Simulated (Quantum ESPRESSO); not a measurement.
# O K ELNES/XANES of TiZnO3 (R3c) from DFT, part 3 of 5

What does one-electron theory with a core hole give for the O K edge of TiZnO3 (R3c)?

Quantum ESPRESSO 7.5; X-ray absorption near-edge structure, plane-wave PAW LDA, one-electron final states by a Lanczos continued fraction.

So far. Step 2 (Ground state of the crystal): The mesh shows a gap of 2.84 eV, so the hole is first treated in a charged cell, without the excited electron. Step 3 (Spectrum without a core hole, O atom 5): Main maxima below 24 eV (height): 0.7 eV (1.45), 3.9 eV (2.05), 6.6 eV (1.02), 9.0 eV (1.60), 12.5 eV (1.61) and 16.1 eV (0.78). A K edge sees empty p states; the first features are O p mixed into the empty d states of the Ti neighbours, and the broad ones above probably into the cations' higher empty bands.

## Step 8: Spectrum with FCH, O atom 5

The Lanczos recursion gives the spectrum without computing empty bands; each polarisation needs a run of its own on the full k mesh. xe0 is set between filled and empty states, and states below it are cut. The file of filecore holds the core orbital, taken from the hole-free data set.

File xspectra.in:

```
&input_xspectra
   calculation='xanes_dipole', edge='K'
   prefix='x', outdir='tmp', xiabs=3, xe0=9.3308
   xonly_plot=.false., x_save_file='xanes.sav'
   xniter=3000, xcheck_conv=20, xerror=0.005
   xcoordcrys=.false., xepsilon(1)=1, xepsilon(2)=0, xepsilon(3)=0
/
&plot
   xnepoint=413, xemin=-10, xemax=45, terminator=.true., cut_occ_states=.true.
   xgamma=0.4
/
&pseudos
   filecore='../O.wfc'
/
&cut_occ
   cut_desmooth=0.1, cut_stepl=0.05, cut_stepu=0.05, cut_ierror=1e-5
/
6 6 6 0 0 0
```

xspectra_1.in, as its differences from xspectra.in of step 8:

```diff
@@ -5,3 +5,3 @@
    xniter=3000, xcheck_conv=20, xerror=0.005
-   xcoordcrys=.false., xepsilon(1)=1, xepsilon(2)=0, xepsilon(3)=0
+   xcoordcrys=.false., xepsilon(1)=0, xepsilon(2)=1, xepsilon(3)=0
 /
```

xspectra_2.in, as its differences from xspectra_1.in of step 8:

```diff
@@ -5,3 +5,3 @@
    xniter=3000, xcheck_conv=20, xerror=0.005
-   xcoordcrys=.false., xepsilon(1)=0, xepsilon(2)=1, xepsilon(3)=0
+   xcoordcrys=.false., xepsilon(1)=0, xepsilon(2)=0, xepsilon(3)=1
 /
```

Launch:

```bash
OMP_NUM_THREADS=1 mpirun --oversubscribe --bind-to none -np 4 xspectra.x -nk 4 -in xspectra.in > xspectra.out
```

The program printed:

```text
     [... banner and references ...]
Reading input_file

     calculation: xanes_dipole

     xepsilon  [cartesian coordinates]:   1.000000   0.000000   0.000000

     xonly_plot: FALSE
        => complete calculation: Lanczos + spectrum plot

     filecore (core-wavefunction file): ../O.wfc

     main plot parameters:
        cut_occ_states: TRUE
        gamma_mode:  constant
        -> using xgamma [eV]:  0.40
        xemin [eV]: -10.00
        xemax [eV]:  45.00
        xnepoint:  413
        xe0 [eV]:   9.330800 (energy zero read in input file)

     WARNING: variable ef_r is obsolete

                      Reading SCF save directory: x.save

     tmp/x.save/

     Exchange-correlation= PZ
                           (   1   1   0   0   0   0   0)

     G-vector sticks info

                           Getting the Fermi energy

     From SCF save directory:
        ehomo [eV]:    8.0556 (highest occupied level)
        elumo [eV]:   10.6060 (lowest occupied level)
        ef    [eV]:    8.0556

     -> ef (in eV) will be written in x_save_file

                           Energy zero of the spectrum

     -> ef will NOT be used as energy zero of the spectrum
       (because xe0 read in input file)

     G-vector sticks info

     bravais-lattice index     =            0
     lattice parameter (alat)  =       9.7168  a.u.
     unit-cell volume          =     718.5920 (a.u.)^3
     number of atoms/cell      =           10
     number of atomic types    =            4
     number of electrons       =        84.00
     number of Kohn-Sham states=           46
     kinetic-energy cutoff     =      52.0000  Ry
     charge density cutoff     =     560.0000  Ry
     Exchange-correlation= PZ
                           (   1   1   0   0   0   0   0)

     celldm(1)=   9.716805  celldm(2)=   0.000000  celldm(3)=   0.000000
     celldm(4)=   0.000000  celldm(5)=   0.000000  celldm(6)=   0.000000

     crystal axes: (cart. coord. in units of alat)
               a(1) = (  -0.500000   0.866025   0.000000 )
               a(2) = (   0.500000   0.866025   0.000000 )
               a(3) = (  -0.500000  -0.288675  -0.904443 )

     reciprocal axes: (cart. coord. in units 2 pi/alat)
               b(1) = ( -1.000000  0.577350  0.368551 )
               b(2) = (  1.000000  0.577350 -0.737102 )
               b(3) = (  0.000000  0.000000 -1.105653 )

     PseudoPot. #1 for Zn:     Pseudo is Projector augmented-wave + core cor, Zval = 12.0

     PseudoPot. #2 for Ti:     Pseudo is Projector augmented-wave + core cor, Zval = 12.0

     ../pp/O.lda-n-kjpaw-1sch.UPF
     Pseudo is Projector augmented-wave + core cor, Zval =  7.0
     Shape of augmentation charge: PSQ
     Using radial grid of 1095 points,  4 beta functions with:
                l(1) =   0
                l(2) =   0
                l(3) =   1
                l(4) =   1
     Q(r) pseudized with 0 coefficients

     ../pp/O.lda-n-kjpaw.UPF
     Pseudo is Projector augmented-wave + core cor, Zval =  6.0
     Shape of augmentation charge: PSQ
     Using radial grid of 1095 points,  4 beta functions with:
                l(1) =   0
                l(2) =   0
                l(3) =   1
                l(4) =   1
     Q(r) pseudized with 0 coefficients

     atomic species   valence    mass     pseudopotential
     Zn               12.00     1.00000     Zn( 1.00)
     Ti               12.00     1.00000     Ti( 1.00)
     O0                7.00     1.00000     O ( 1.00)
     O                 6.00     1.00000     O ( 1.00)

     No symmetry found

   Cartesian axes

     site n.     atom                  positions (alat units)
         1        Zn     tau(   1) = (  -0.5000000   0.8660254  -0.7589101  )
         2        Zn     tau(   2) = (  -0.0000000   0.5773503  -0.3066885  )
         3        Ti     tau(   3) = (  -0.5000000   0.8660254  -0.0027513  )
         4        Ti     tau(   4) = (  -0.5000000   0.2886751  -0.4549729  )
         5        O0     tau(   5) = (  -0.3076550   1.1250115  -0.1716253  )
[...]
7        O      tau(   7) = (  -0.3718840   0.5699567  -0.1716253  )
         8        O      tau(   8) = (  -0.6923450   0.5476612  -0.6238469  )
         9        O      tau(   9) = (  -0.1281160   0.8586319  -0.6238469  )
        10        O      tau(  10) = (  -0.1795390   0.3257578  -0.6238469  )

     number of k points=   216

     Number of k-points >= 100: set verbosity='high' to print them.

     Dense  grid:   160819 G-vectors     FFT dimensions: (  75,  75,  80)

     Smooth grid:    36449 G-vectors     FFT dimensions: (  45,  45,  48)

     The potential is recalculated from file :
     tmp/x.save/charge-density

     Starting wfcs are   62 atomic wfcs
     Checking if some PAW data can be deallocated...

               Reading core wavefunction file for the absorbing atom

     ../O.wfc successfully read

                              Attributing the PAW radii
                     for the absorbing atom [units: Bohr radius]

        PAW proj 1: r_paw(l= 0)= 1.95  (1.5*r_cut)
        PAW proj 2: r_paw(l= 0)= 1.95  (1.5*r_cut)
        PAW proj 3: r_paw(l= 1)= 2.03  (1.5*r_cut)
        PAW proj 4: r_paw(l= 1)= 2.03  (1.5*r_cut)

        NB: The calculation will not necessary use all these r_paw values.
            - For a edge in the electric-dipole approximation,
              only the r_paw(l=1) values are used.
            - For a K edge in the electric-quadrupole approximation,
              only the r_paw(l=2) values are used.

            - For a L2 or L3 edge in the electric-quadrupole approximation,

              all projectors (s, p and d) are used.

     init_gipaw_1: projectors nearly linearly dependent:
     ntyp =  2, l/n1/n2 =  2 2 1  0.99072326

                          Starting XANES calculation
                     in the electric dipole approximation

     Method of calculation based on the Lanczos recursion algorithm
        - STEP 1: Construction of a kpoint-dependent Lanczos basis,
          in which the Hamiltonian is tridiagonal (each 'iter'
          corresponds to the calculation of one more Lanczos vector)
        - STEP 2: Calculation of the cross-section as a continued fraction
          averaged over the k-points.

     ... Begin STEP 1 ...

        Radial transition matrix element(s) used in the calculation of the
        initial vector of the Lanczos basis (|tilde{phi}_abs> normalized)
        | For PAW proj. (l=1) #1: radial matrix element =   0.161351071
        | For PAW proj. (l=1) #2: radial matrix element =   0.207521030

NB: the    54 k-point are not all listed below because npool=  4
        |-------------------------------------------------------------
        ! k-point #     1:  ( 0.0000,  0.0000,  0.0000),  0.0093,   1
        |-------------------------------------------------------------
 okvan= T
        |   Norm of the initial Lanczos vector: 0.11121266E+00
        |   Estimated error at iter     20:   1.00538163
        |   Estimated error at iter     40:   0.45725816
        |   Estimated error at iter     60:   0.23837909
        |   Estimated error at iter     80:   0.09431725
        |   Estimated error at iter    100:   0.06719197
[...]
!   => CONVERGED at iter    380 with error=  0.00371002
        |-------------------------------------------------------------
        ! k-point #     2:  ( 0.0000,  0.0000, -0.1843),  0.0093,   1
        |-------------------------------------------------------------
 okvan= T
        |   Norm of the initial Lanczos vector: 0.11121068E+00
[...]
!   => CONVERGED at iter    400 with error=  0.00489469
        |-------------------------------------------------------------
     [... 51 further k-points ...]
        ! k-point #    54:  ( 0.1667,  0.2887, -1.1057),  0.0093,   1
        |-------------------------------------------------------------
 okvan= T
        |   Norm of the initial Lanczos vector: 0.11120302E+00
[...]
|   Estimated error at iter    500:   0.00734035
        |   Estimated error at iter    520:   0.00640574
        |   Estimated error at iter    540:   0.00620649
        !   => CONVERGED at iter    560 with error=  0.00296791

     Results of STEP 1 successfully written in x_save_file
     x_save_file name:
     ->  xanes.sav
     x_save_file version:  2

     ... End STEP 1 ...

     ... Begin STEP 2 ...

     The spectrum is calculated using the following parameters:
        xe0 [eV]:    9.3308
        the occupied states are elimintate from the spectrum
        xemin [eV]: -10.00
        xemax [eV]:  45.00
        xnepoint:  413
        constant broadening parameter [eV]:    0.400
        Core level energy [eV]:  -543.1
         (from electron binding energy of neutral atoms in X-ray data booklet)

     Cross-section successfully written in xanes.dat

     ... End STEP 2 ...

                                END JOB XSpectra
```

Wall time 3.3 min (4 MPI ranks of AMD EPYC 9R45, shared host); peak memory 0.23 GiB.

The O K spectrum, O atom 5, full core hole (charged cell) (energy from the lowest empty level; intensity scaled to a mean of 1 over the first 20 eV; the points at xe0, where the cut of filled states can leave a spike, are interpolated; polarised curves are means over the symmetry-equivalent atoms):

```
E (eV)  isotropic  ε ⊥ c  ε ∥ c
  -2.0       0.08   0.08   0.09
  -1.5       0.12   0.11   0.14
  -1.0       0.18   0.16   0.22
  -0.5       0.37   0.31   0.49
   0.0       0.98   0.78   1.37
   0.5       1.21   1.13   1.37
   1.0       0.92   0.99   0.76
   1.5       0.65   0.72   0.51
   2.0       0.95   1.09   0.66
   2.5       1.45   1.62   1.11
   3.0       1.49   1.52   1.44
   3.5       1.72   1.76   1.65
   4.0       1.64   1.79   1.32
   4.5       1.39   1.48   1.21
   5.0       0.76   0.80   0.68
   5.5       0.50   0.51   0.49
   6.0       0.68   0.66   0.72
   6.5       1.12   1.05   1.26
   7.0       1.17   1.09   1.35
   7.5       1.02   1.02   1.02
   8.0       1.09   1.14   0.99
   8.5       1.45   1.55   1.25
   9.0       1.42   1.46   1.35
   9.5       1.25   1.19   1.35
  10.0       0.91   0.89   0.94
  10.5       0.88   0.88   0.87
  11.0       1.22   1.21   1.24
  11.5       1.57   1.53   1.66
  12.0       1.63   1.51   1.88
  12.5       1.49   1.27   1.94
  13.0       1.25   1.11   1.54
  13.5       1.06   1.05   1.07
  14.0       0.87   0.92   0.77
  14.5       0.68   0.74   0.55
  15.0       0.65   0.71   0.53
  15.5       0.64   0.71   0.50
  16.0       0.68   0.79   0.47
  16.5       0.75   0.90   0.47
  17.0       0.70   0.83   0.45
  17.5       0.62   0.72   0.42
  18.0       0.57   0.65   0.39
  18.5       0.50   0.57   0.36
  19.0       0.40   0.43   0.33
  19.5       0.36   0.38   0.32
  20.0       0.36   0.36   0.34
  20.5       0.39   0.38   0.41
  21.0       0.44   0.41   0.49
  21.5       0.56   0.51   0.68
  22.0       0.64   0.56   0.81
  22.5       0.64   0.54   0.84
  23.0       0.63   0.56   0.78
  23.5       0.70   0.67   0.74
  24.0       0.72   0.73   0.72
  24.5       0.69   0.70   0.69
  25.0       0.71   0.72   0.69
  25.5       0.75   0.76   0.72
  26.0       0.79   0.79   0.79
  26.5       0.88   0.85   0.93
  27.0       0.88   0.83   0.97
  27.5       0.80   0.77   0.85
  28.0       0.75   0.77   0.71
  28.5       0.71   0.76   0.62
  29.0       0.69   0.75   0.58
  29.5       0.74   0.81   0.60
  30.0       0.77   0.82   0.66
  30.5       0.80   0.83   0.72
  31.0       0.84   0.86   0.81
  31.5       0.87   0.87   0.86
  32.0       0.90   0.89   0.94
```

Main maxima below 24 eV (height): 0.3 eV (1.29), 3.7 eV (1.77), 6.7 eV (1.20), 8.7 eV (1.52), 12.1 eV (1.64) and 16.5 eV (0.75). A K edge sees empty p states; the first features are O p mixed into the empty d states of the Ti neighbours, and the broad ones above probably into the cations' higher empty bands. Ti is d⁰ and octahedral here, so the pair, 3.3 eV apart, is its t₂g and e_g bands.

The hole costs E(hole) − E(ground) = 523.51 eV, and the lowest empty level of the hole cell lies at 10.61 eV, which puts the zero at 534.12 eV. One term is added: -8.83 eV, since the hole is spin-paired here and a spin-polarised one costs that much less in the free atom (computed apart). The photon energy is then 525.29 eV. The functional and the charged cell's background leave an error in such absolute values: in the free atom LDA prices this hole 4.1 eV below PBE (computed apart), and PBE is itself good to a few eV.

## Step 9: Another broadening

The final state's lifetime shortens with energy, so measured features broaden above the edge; the saved Lanczos coefficients are redrawn with a width that grows.

File xspectra_plot.in:

```
&input_xspectra
   calculation='xanes_dipole', edge='K'
   prefix='x', outdir='tmp', xiabs=3, xe0=9.3308
   xonly_plot=.true., x_save_file='xanes.sav'
   xniter=3000, xcheck_conv=20, xerror=0.005
   xcoordcrys=.false., xepsilon(1)=1, xepsilon(2)=0, xepsilon(3)=0
/
&plot
   xnepoint=413, xemin=-10, xemax=45, terminator=.true., cut_occ_states=.true.
   gamma_mode='variable', gamma_energy(1)=4, gamma_energy(2)=25, gamma_value(1)=0.3, gamma_value(2)=2.5
/
&pseudos
   filecore='../O.wfc'
/
&cut_occ
   cut_desmooth=0.1, cut_stepl=0.05, cut_stepu=0.05, cut_ierror=1e-5
/
6 6 6 0 0 0
```

Launch:

```bash
OMP_NUM_THREADS=1 xspectra.x -in xspectra_plot.in > xspectra_plot.out
```

The program printed:

```text
     [... banner and references ...]
Reading input_file
     -------------------------------------------------------------------------

     calculation: xanes_dipole

     xonly_plot: TRUE
        => only the spectrum plot

     main plot parameters:
        cut_occ_states: TRUE
        gamma_mode:  variable
        -> first, constant up to point ( 4.00, 0.30) [eV]
        -> then, linear up to point (25.00, 2.50) [eV]
        -> finally, constant up to xemax
        xemin [eV]: -10.00
        xemax [eV]:  45.00
        xnepoint:  413
[...]
xemin [eV]: -10.00
        xemax [eV]:  45.00
        xnepoint:  413
        energy-dependent broadening parameter:
         -> first, constant up to point ( 4.00, 0.30) [eV]
         -> then, linear up to point (25.00, 2.50) [eV]
         -> finally, constant up to xemax
        Core level energy [eV]:  -543.1
         (from electron binding energy of neutral atoms in X-ray data booklet)

     Cross-section successfully written in xanes.dat

     -------------------------------------------------------------------------
                                END JOB XSpectra
     -------------------------------------------------------------------------
[key lines of the parts left out:]
Fermi level [eV]:   8.0556
```

The job ended after 8.9 s (1 MPI rank; peak memory 0.05 GiB).

With a Lorentzian half width 0.3 eV up to 4 eV, rising linearly to 2.5 eV at 25 eV (counted from xe0, 1.3 eV below the zero used here), the maxima are 0.3 eV (1.48), 2.5 eV (1.56), 3.7 eV (1.78), 8.7 eV (1.24) and 11.8 eV (1.25).

## Step 10: Another broadening

The saved Lanczos coefficients are redrawn with another constant width, to see how the features depend on it.

Changes to xspectra_plot.in since step 9:

```diff
@@ -9,3 +9,3 @@
    xnepoint=413, xemin=-10, xemax=45, terminator=.true., cut_occ_states=.true.
-   gamma_mode='variable', gamma_energy(1)=4, gamma_energy(2)=25, gamma_value(1)=0.3, gamma_value(2)=2.5
+   xgamma=0.25
 /
```

The program printed:

```text
     [... banner and references ...]
Reading input_file
     -------------------------------------------------------------------------

     calculation: xanes_dipole

     xonly_plot: TRUE
        => only the spectrum plot

     main plot parameters:
        cut_occ_states: TRUE
        gamma_mode:  constant
        -> using xgamma [eV]:  0.25
        xemin [eV]: -10.00
        xemax [eV]:  45.00
        xnepoint:  413
        xe0 [eV]:   9.330800 (energy zero read in input file)

     WARNING: variable ef_r is obsolete

[...]
Using the following parameters:
        xe0 [eV]:    9.3308
        the occupied states are elimintate from the spectrum
        xemin [eV]: -10.00
        xemax [eV]:  45.00
        xnepoint:  413
        constant broadening parameter [eV]:    0.250
        Core level energy [eV]:  -543.1
         (from electron binding energy of neutral atoms in X-ray data booklet)

     Cross-section successfully written in xanes.dat

     -------------------------------------------------------------------------
                                END JOB XSpectra
     -------------------------------------------------------------------------
[key lines of the parts left out:]
Fermi level [eV]:   8.0556
```

Run time: 9 s. Hardware: 1 MPI rank; peak memory 0.05 GiB.

With a Lorentzian half width 0.25 eV, the maxima are 0.2 eV (1.59), 2.5 eV (1.61), 3.7 eV (1.96), 8.7 eV (1.68), 11.6 eV (1.70) and 12.1 eV (1.75).

(Continued in part 4 of 5.)

[Banner, clock and machine lines of the logs are left out without a mark of their own.]

[Logs are printed without paths, hosts, clocks, repeated set-up lines and the standing remarks that a program may print on its own settings, such as how far it seeks lower states.]

[Hosts, paths, dates, database ids (printed as entryN), source tags and the programs' standing remarks are cut or masked in the printed files.]

[Lists of maxima count a maximum above −3 eV only where it reaches 4 % of the highest in the window and stands out from its surroundings by 2 % of it (1.5 % where it reaches 55 %); shoulders and weaker maxima are passed over, and of the rest the first, up to two pre-edge ones and the few strongest are named.]
